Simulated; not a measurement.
**EuNiGe3: parallel and opposed starts**

Wanted: the moments of EuNiGe3 and the energy of each order that was tried.

Program: an electronic-structure code. Level of theory: LDA with U = 7.8 eV on Eu f; plane-wave spin-polarised DFT, collinear, default PAW files, self-consistent single point. Results are calculated unless marked as measured.

Most raw output is cut from this account.

### Step 1. The structure

It takes space group I4mm (No. 107, tetragonal). The conventional cell has a = 4.332 Å, b = 4.332 Å, c = 9.813 Å, α = 90.00°, β = 90.00°, γ = 90.00°. Nearest to Eu lie 12 Ge at 3.17 to 3.30 Å and 5 Ni at 3.38 to 3.42 Å. Ni has 5 Ge at 2.33 to 2.37 Å and 5 Eu at 3.38 to 3.42 Å nearest. Ge has 2 Ni at 2.37 Å and 6 Ge at 2.70 to 3.06 Å and 4 Eu at 3.24 to 3.30 Å nearest. Ge has 1 Ni at 2.33 Å and 4 Ge at 2.70 Å and 4 Eu at 3.17 Å nearest. Farther neighbours are not listed.

Coordinates:

```cif
data_structure
_symmetry_space_group_name_H-M 'I4mm'
_symmetry_Int_Tables_number 107
_cell_length_a 4.3315
_cell_length_b 4.3315
_cell_length_c 9.8130
_cell_angle_alpha 90.000
_cell_angle_beta 90.000
_cell_angle_gamma 90.000
_cell_volume 184.11
loop_
_atom_site_label
_atom_site_type_symbol
_atom_site_symmetry_multiplicity
_atom_site_Wyckoff_symbol
_atom_site_fract_x
_atom_site_fract_y
_atom_site_fract_z
_atom_site_occupancy
Eu1 Eu 2 a 0.00000 0.00000 0.00163 1
Ni1 Ni 2 a 0.00000 0.00000 0.34594 1
Ge1 Ge 4 b 0.50000 0.00000 0.24737 1
Ge2 Ge 2 a 0.50000 0.50000 0.08318 1
```

### Step 2. Start 1: ferro ++

The density is converged from the given moments; the state reached depends on that start.

All moments start parallel, the simplest order.

input.yaml reads:

```yaml
crystal:
  lattice:
    - [-2.16576158, 2.16576158, 4.90647987]
    - [2.16576158, -2.16576158, 4.90647987]
    - [2.16576158, 2.16576158, -4.90647987]
  atoms:
    - { symbol: Eu, position: [0.00163299, 0.00163299, 0.0], spin: 7.0 }
    - { symbol: Ni, position: [0.34593768, 0.34593768, 0.0], spin: 1.0 }
    - { symbol: Ge, position: [0.24737291, 0.74737291, 0.5] }
    - { symbol: Ge, position: [0.74737291, 0.24737291, 0.5] }
    - { symbol: Ge, position: [0.58318451, 0.58318451, 0.0] }
magnetization:
  spin_polarized: true
kpoints:
  mp_grid: { grid: [12, 12, 12] }
hamiltonian:
  xc: lda
  hubbard:
    sites: [{ species: Eu, l: f, u_eff: 7.8 }]
    projectors: ortho-atomic
scf:
  occupations: { method: fermi_dirac, width: 0.1 }
  lower_state_search: "off"
checkpoint:
  write: ground.run
  compress: false
  write_wavefunctions: false
  write_every: 100000
```

Command:

```bash
$ dft run input.yaml --threads 4 --pin off --max-ram 8192MiB --backend cpu --events-out ev --progress --plain --runs-dir out
```

Wall time 62 s (4 threads of Intel Xeon at 2.60GHz (Ice Lake), shared host); peak memory 1.5 GiB; 3.9 min of CPU time.

Site moment by atom:

| atom | site moment (μB) |
| --- | --- |
| Eu1 | 6.90 |
| Ni2 | -0.03 |
| Ge3 | -0.01 |
| Ge4 | -0.01 |
| Ge5 | -0.01 |

The run ends ferromagnetic, with moments up to 6.90 μB; some typed moments fell under 0.15 μB.

### Step 3. Run 2 (ferri +−)

Now an order with opposed moments, at the same cutoff and smearing.

Edit input.yaml of step 2 so:

```diff
@@ -7,3 +7,3 @@
     - { symbol: Eu, position: [0.00163299, 0.00163299, 0.0], spin: 7.0 }
-    - { symbol: Ni, position: [0.34593768, 0.34593768, 0.0], spin: 1.0 }
+    - { symbol: Ni, position: [0.34593768, 0.34593768, 0.0], spin: -1.0 }
     - { symbol: Ge, position: [0.24737291, 0.74737291, 0.5] }
@@ -28 +28,6 @@
   write_every: 100000
+output:
+  write_density: true
+  write_potential: true
+  elf: true
+  volumetric_format: npy
```

Run time: 74 s. Hardware: 4 threads; peak memory 1.5 GiB; 4.6 min of CPU time.

Site moment by atom:

| atom | site moment (μB) |
| --- | --- |
| Eu1 | 6.90 |
| Ni2 | -0.03 |
| Ge3 | -0.01 |
| Ge4 | -0.01 |
| Ge5 | -0.01 |

The run ends ferromagnetic, with moments up to 6.90 μB; some typed moments fell under 0.15 μB.

Spin density in the ac plane of the conventional cell at fractional y = 0.000, with atoms of Eu and Ni and Ge within 0.2 Å of it.

Ten even steps from '0' (0 e/Å³) to '9' (14 e/Å³), each cell a mean:
```
62000000000014
00000000000000
00000000000000
00000000000000
00000000000000
00000000000000
00000000000000
00000000000000
00000000000000
00000000000000
00000000000000
00000000000000
00000000000000
00000000000000
00000000000000
00000000000000
00000000000000
00000000000000
00000000000000
00000000000000
00000000000000
00000000000000
21000000000002
94000000000017
```
Columns run along a (4.3 Å), rows up along c (9.8 Å), edges of the conventional cell, whose origin can differ from the input's. Atoms in or near the plane, at fractional coordinates: Eu at (0.00, 0.00), Ni at (0.00, 0.35), Ge at (0.50, 0.25), Ge at (0.50, 0.75), Ge at (0.00, 0.58).

Valence density in the ac plane of the conventional cell at fractional y = 0.000, with atoms of Eu and Ni and Ge within 0.2 Å of it. It is the smooth field of the valence electrons, not physical close to the nuclei.

Ten steps, logarithmic in the rise over the least value, from '_' (0 e/Å³) to '@' (47 e/Å³), each cell a mean:
```
**++--..______________::==**
==--::________________..::--
....______________________..
____________......__________
________..::====--..________
________..==%%@@**::..______
________..==##%%**::..______
....____....::--::....__....
++--....____....______..::==
@@**::..______________..==%%
%%++::..______________..--##
--::..________________....::
....____________________....
::::..__________________..::
##++::..______________..==**
@@##--................::++@@
##++::....::====--......==**
::........==%%@@**--......::
________..==##%%**::..______
__________..::--::..________
______________..____________
::::..__________________..::
++==--..______________::--++
##**==::____________..--++**
```
Columns run along a (4.3 Å), rows up along c (9.8 Å), edges of the conventional cell, whose origin can differ from the input's. Atoms in or near the plane, at fractional coordinates: Eu at (0.00, 0.00), Ni at (0.00, 0.35), Ge at (0.50, 0.25), Ge at (0.50, 0.75), Ge at (0.00, 0.58).

ELF in the ac plane of the conventional cell at fractional y = 0.000, with atoms of Eu and Ni and Ge within 0.2 Å of it. It is the smooth field of the valence electrons, not physical close to the nuclei.

Values, 24 rows by 14 columns, each cell a mean:
```
0.39 0.65 0.73 0.48 0.14 0.05 0.08 0.09 0.06 0.07 0.27 0.64 0.75 0.53
0.73 0.70 0.54 0.26 0.09 0.12 0.20 0.22 0.16 0.09 0.14 0.39 0.64 0.73
0.42 0.33 0.19 0.12 0.19 0.34 0.45 0.47 0.41 0.27 0.14 0.13 0.25 0.38
0.08 0.08 0.11 0.23 0.39 0.47 0.47 0.46 0.47 0.45 0.32 0.16 0.08 0.08
0.09 0.11 0.20 0.33 0.40 0.36 0.25 0.22 0.31 0.39 0.38 0.27 0.15 0.10
0.20 0.21 0.26 0.34 0.35 0.21 0.05 0.05 0.10 0.30 0.36 0.32 0.23 0.20
0.36 0.35 0.37 0.39 0.37 0.24 0.07 0.06 0.14 0.32 0.39 0.39 0.35 0.35
0.38 0.40 0.45 0.50 0.48 0.41 0.33 0.30 0.37 0.44 0.50 0.48 0.42 0.38
0.18 0.27 0.40 0.51 0.57 0.55 0.52 0.51 0.53 0.56 0.55 0.46 0.34 0.21
0.03 0.10 0.32 0.46 0.53 0.50 0.49 0.49 0.49 0.52 0.51 0.41 0.22 0.04
0.06 0.16 0.36 0.46 0.48 0.35 0.26 0.25 0.30 0.42 0.49 0.43 0.28 0.09
0.34 0.40 0.47 0.50 0.41 0.23 0.13 0.11 0.17 0.31 0.47 0.50 0.45 0.37
0.41 0.42 0.45 0.42 0.32 0.19 0.11 0.10 0.14 0.24 0.37 0.44 0.43 0.41
0.25 0.24 0.24 0.27 0.29 0.26 0.24 0.23 0.24 0.27 0.28 0.25 0.24 0.25
0.43 0.32 0.21 0.21 0.34 0.44 0.47 0.47 0.47 0.41 0.27 0.19 0.26 0.39
0.64 0.43 0.25 0.24 0.44 0.52 0.48 0.46 0.50 0.51 0.34 0.21 0.31 0.54
0.43 0.33 0.24 0.33 0.47 0.41 0.26 0.22 0.32 0.46 0.43 0.25 0.26 0.38
0.23 0.22 0.27 0.42 0.44 0.24 0.05 0.05 0.11 0.35 0.46 0.36 0.23 0.22
0.25 0.26 0.34 0.45 0.42 0.26 0.07 0.06 0.14 0.35 0.45 0.42 0.30 0.25
0.17 0.18 0.24 0.36 0.43 0.41 0.33 0.30 0.36 0.42 0.41 0.30 0.20 0.18
0.18 0.15 0.12 0.17 0.34 0.48 0.51 0.51 0.50 0.43 0.26 0.14 0.13 0.17
0.61 0.53 0.34 0.15 0.14 0.30 0.45 0.48 0.39 0.22 0.12 0.23 0.44 0.58
0.63 0.73 0.67 0.37 0.11 0.11 0.21 0.24 0.16 0.09 0.20 0.53 0.73 0.68
0.14 0.56 0.75 0.53 0.16 0.06 0.08 0.10 0.07 0.08 0.32 0.67 0.73 0.32
```
Columns run along a (4.3 Å), rows up along c (9.8 Å), edges of the conventional cell, whose origin can differ from the input's. Atoms in or near the plane, at fractional coordinates: Eu at (0.00, 0.00), Ni at (0.00, 0.35), Ge at (0.50, 0.25), Ge at (0.50, 0.75), Ge at (0.00, 0.58).

### Step 4. Start 3: antiferro q=(0,0,1/2) +−+−

Wavevectors q are in fractions of the reciprocal vectors of the first cell as typed.

This order needs a doubled cell of 10 atoms.

input.yaml, the sections that differ from step 3:

```yaml
crystal:
  lattice:
    - [-2.16576158, 2.16576158, 4.90647987]
    - [2.16576158, -2.16576158, 4.90647987]
    - [4.33152316, 4.33152316, -9.81295974]
  atoms:
    - { symbol: Eu, position: [0.00163299, 0.00163299, 0.0], spin: 7.0 }
    - { symbol: Eu, position: [0.00163299, 0.00163299, 0.5], spin: -7.0 }
    - { symbol: Ni, position: [0.34593768, 0.34593768, 0.0], spin: 1.0 }
    - { symbol: Ni, position: [0.34593768, 0.34593768, 0.5], spin: -1.0 }
    - { symbol: Ge, position: [0.24737291, 0.74737291, 0.25] }
    - { symbol: Ge, position: [0.24737291, 0.74737291, 0.75] }
    - { symbol: Ge, position: [0.74737291, 0.24737291, 0.25] }
    - { symbol: Ge, position: [0.74737291, 0.24737291, 0.75] }
    - { symbol: Ge, position: [0.58318451, 0.58318451, 0.0] }
    - { symbol: Ge, position: [0.58318451, 0.58318451, 0.5] }
kpoints:
  mp_grid: { grid: [12, 12, 6] }
# magnetization, hamiltonian, scf, checkpoint: as in step 3
# output: removed
```

It took 1.7 min on 4 threads; peak memory 4 GiB; 6.7 min of CPU time.

Site moment by atom:

| atom | site moment (μB) |
| --- | --- |
| Eu1 | 6.91 |
| Eu2 | -6.91 |
| Ni3 | -0.01 |
| Ni4 | 0.01 |
| Ge5 | 0.00 |
| Ge6 | 0.00 |
| Ge7 | 0.00 |
| Ge8 | 0.00 |
| Ge9 | 0.00 |
| Ge10 | 0.00 |

The run ends antiferromagnetic, with moments up to 6.91 μB; some typed moments fell under 0.15 μB, 0.0632 meV an atom above the first run in free energy.

### Step 5. Run 4 (antiferro q=(0,1/2,0) +−+−)

The cell is doubled to 10 atoms to hold this order.

This run holds the same structure in another cell (b 5.784 → 11.568 Å, c 11.568 → 5.784 Å).

input.yaml, the sections that differ from step 4:

```yaml
crystal:
  lattice:
    - [-2.16576158, 2.16576158, 4.90647987]
    - [4.33152316, -4.33152316, 9.81295974]
    - [2.16576158, 2.16576158, -4.90647987]
  atoms:
    - { symbol: Eu, position: [0.00163299, 0.000816495, 0.0], spin: 7.0 }
    - { symbol: Eu, position: [0.00163299, 0.500816495, 0.0], spin: -7.0 }
    - { symbol: Ni, position: [0.34593768, 0.17296884, 0.0], spin: 1.0 }
    - { symbol: Ni, position: [0.34593768, 0.67296884, 0.0], spin: -1.0 }
    - { symbol: Ge, position: [0.24737291, 0.373686455, 0.5] }
    - { symbol: Ge, position: [0.24737291, 0.873686455, 0.5] }
    - { symbol: Ge, position: [0.74737291, 0.123686455, 0.5] }
    - { symbol: Ge, position: [0.74737291, 0.623686455, 0.5] }
    - { symbol: Ge, position: [0.58318451, 0.291592255, 0.0] }
    - { symbol: Ge, position: [0.58318451, 0.791592255, 0.0] }
kpoints:
  mp_grid: { grid: [12, 6, 12] }
# magnetization, hamiltonian, scf, checkpoint: as in step 4
```

Run time: 2.8 min. Hardware: 4 threads; peak memory 5.9 GiB.

The run ends antiferromagnetic, with moments up to 6.91 μB; some typed moments fell under 0.15 μB, 0.131 meV an atom below the first run in free energy.

### Step 6. The states side by side

Lowest of the starts tried; no proof of the ground state; magnetic atoms are those with over 0.25 μB in the lowest state with moments; «order kept» is no where a typed moment turned over or fell under 0.15 μB. Ranking, by row:

| typed order | final state | order kept | energy over the lowest (meV an atom) | energy (meV a magnetic atom) | largest moment (μB) | net moment (μB a cell) | atoms |
| --- | --- | --- | --- | --- | --- | --- | --- |
| antiferro q=(0,1/2,0) +-+- | antiferromagnetic | no | 0 | 0 | 6.908 | 0 | 10 |
| ferri +- | ferromagnetic | no | 0.131 | 0.654 | 6.902 | 6.981 | 5 |
| ferro ++ | ferromagnetic | no | 0.131 | 0.654 | 6.902 | 6.981 | 5 |
| antiferro q=(0,0,1/2) +-+- | antiferromagnetic | no | 0.194 | 0.969 | 6.907 | 0 | 10 |

### Step 7. Results

```json
{"lowest state found": "antiferromagnetic (typed antiferro q=(0,1/2,0) +−+−)", "largest site moment in that state": "6.91 μB", "net moment a cell in that state": "0 μB", "next state": "ferromagnetic, 0.654 meV a magnetic atom higher"}
```

What this shows: Of the runs that finished, the antiferromagnetic state from the start «antiferro q=(0,1/2,0) +−+−» lies lowest, with moments up to 6.91 μB, 0.65 meV a magnetic atom below the next, a ferromagnetic state. The two lowest states lie so close that the mesh, the functional or spin–orbit coupling could swap them.

**Limits.** Only free energies at a smearing of 0.1 eV are compared; with states at the Fermi level the differences shift at zero width. Only 3 distinct end states were reached, which is no proof of the ground state: further patterns and wavevectors are not in the ranking. The cell is a computed entry of a database, at its computed volume; whether it is the phase that this substance takes at low temperature was not checked, so the results belong to this structure alone. The program's own search for lower states was off in the run that this rests on. The 4f shell is half filled, so it carries no orbital moment to first order.

[Logs and program files are shortened in this print: banners, set-up blocks, solver, clock and traceback lines can be left out without a mark of their own.]

[Logs are printed without paths, hosts, clocks, repeated set-up lines and the standing remarks that a program may print on its own settings, such as how far it seeks lower states.]

[Hosts, paths, dates, database ids (printed as entryN), source tags and the programs' standing remarks are cut or masked in the printed files.]

[Where a cell is said to come from a database of computed structures, the database is the Materials Project.]
